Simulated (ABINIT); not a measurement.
Two runs on Cs2Se (R-3m).

```
Cs Se
1.0
     2.98895    1.72567    4.87140
    -2.98895    1.72567    4.87140
     0.00000   -3.45134    4.87140
Cs Se
2 1
Cartesian
  0.0000 0.0000 10.9526
  0.0000 0.0000 3.6616
  0.0000 0.0000 0.0000
```

The cell and positions are those that the Materials Project relaxed with its own functionals (PBE, PBE+U or r2SCAN), kept fixed. Spin-orbit coupling is left out unless a run names it.

The first (ABINIT, G0W0 on LDA, norm-conserving files, 2×2×2 mesh, 120 bands, screening to 106.1 eV, Godby-Needs plasmon pole) moved the gap on the mesh from 1.54 eV to 2.48 eV.

**Question.** What gap does the second give (ABINIT, evGW0 on LDA, norm-conserving files, 2×2×2 mesh, 120 bands, screening to 106.1 eV, Godby-Needs plasmon pole, carried to self-consistency)?

2.61 eV, that is +0.13 eV from the first. Updating the levels in G widens the gap a little.

The 2×2×2 mesh is coarse for this cell, which bears on the long-range parts of exchange and screening.

The many-body steps are scalar-relativistic: spin-orbit coupling is not in them.

Measured cost of this study's runs, whether or not they are used above (ABINIT, LDA, Cs2Se, 3 atoms, cutoff 48 Ha), all on 4 MPI ranks of Arm Neoverse V1, shared host:

| run | k-mesh | bands | screening cutoff | frequencies | runs | wall time |
| --- | --- | --- | --- | --- | --- | --- |
| SCF | 4×4×4 | – | – | – | 1 | 2 min |
| states at fixed density | 2×2×2 | 132 | – | – | 1 | 94 s |
| screening | 2×2×2 | 120 | 3.9 Ha | plasmon pole | 1 | 41 s |
| G0W0 self-energy | 2×2×2 | 120 | 3.9 Ha | plasmon pole | 1 | 14 s |
| evGW0 self-energy, one cycle | 2×2×2 | 120 | 3.9 Ha | plasmon pole | 3 | 74 to 75 s each |

Each time is that of one step. Some steps read the files of earlier runs, which need not all be listed here.

[Paths, hosts, dates, memory and timing lines, banners, echoed tables and standing remarks are left out of the program output.]

[Logs are printed without paths, hosts, clocks, repeated set-up lines and the standing remarks that a program may print on its own settings, such as how far it seeks lower states.]

[Runs of the session that timed out or met a known fault of the program may be left out.]

[Hosts, paths, dates, database ids (printed as entryN), source tags and the programs' standing remarks are cut or masked in the printed files.]

[G0W0 gaps are taken among the corrected bands and points alone; a level outside them can change the order at an edge.]

[Where the unnamed code stands beside ABINIT at settings called matched, ABINIT's density can come from a denser mesh and the files from another edition; pairs whose starting gaps differed by over 0.03 eV were left out, so agreement reads better than it is.]
